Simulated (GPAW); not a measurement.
**TePb (Fm-3m): one start, several treatments of the self-energy**

It takes space group Fm-3m (No. 225, cubic). Conventional cell: a = 6.462 Å, b = 6.462 Å, c = 6.462 Å, α = 90.00°, β = 90.00°, γ = 90.00°. Nearest to Te lie 6 Pb at 3.23 Å. Pb has 6 Te at 3.23 Å nearest. Farther neighbours and most contacts between anions are not listed.

| Item | Value |
| --- | --- |
| method | DFT, PBE, plane waves, PAW (and 1 further level or step) |
| program | GPAW 26.7.0 |
| settings of one run | cutoff 450 eV, GPAW PAW setups 1.2.1 data release, 4×4×4 k-mesh, nbands 163 |
| cost | 4 runs, 3.4 min in all on 4 MPI ranks of Arm Neoverse V1, shared host (the runs of this entry) |
| notes | The cell and positions come from the Crystallography Open Database and are kept as given unless a step says otherwise. Limits: no spin-orbit coupling. Against experiment, by G0W0, Godby-Needs plasmon pole: the gap of 0.79 eV lies +0.60 eV from the measured 0.19 eV (electronic, 4 K, quoted 2008); the gap of 0.79 eV lies +0.42 eV from the measured 0.37 eV (transport, 2015); the direct gap of 0.79 eV lies +0.47 eV from the measured 0.32 eV (direct, 300 K, quoted 2017). An exciton line or allowed optical edge lies below the quasiparticle gap by the binding energy; a forbidden edge can push the onset above it. These are gaps on the mesh, at modest bands and cutoff. The calculation has static nuclei and no excitons; a measured gap holds zero-point and thermal motion, which in such lone-pair compounds can raise it as well as lower it. With atoms this heavy the missing spin-orbit coupling can matter too. Bands and cutoff are finite, so the gap is not at the basis limit. The miss can reach some tenths of an eV and take either sign; the mesh is an error of its own. The 4×4×4 mesh is coarse for this cell, which bears on the long-range parts of exchange and screening. These scalar-relativistic gaps are then model values, not to be set against experiment, and a spin-orbit change taken from DFT can’t simply be added. |
| G0W0, Godby-Needs plasmon pole | 0.791 eV |
| G0W0, full frequency, Hilbert transform | 0.809 eV |
| G0W0, multipole | 0.792 eV |
| known limits | not at the basis limit; model gap, bands may invert with spin-orbit coupling; no spin-orbit coupling; coarse k mesh |

G0W0, full frequency, Hilbert transform: +0.018 eV against G0W0, Godby-Needs plasmon pole. G0W0, multipole: +0.001 eV against G0W0, Godby-Needs plasmon pole.

[Runs of the session that timed out or met a known fault of the program may be left out.]

[Hosts, paths, dates, database ids (printed as entryN), source tags and the programs' standing remarks are cut or masked in the printed files.]
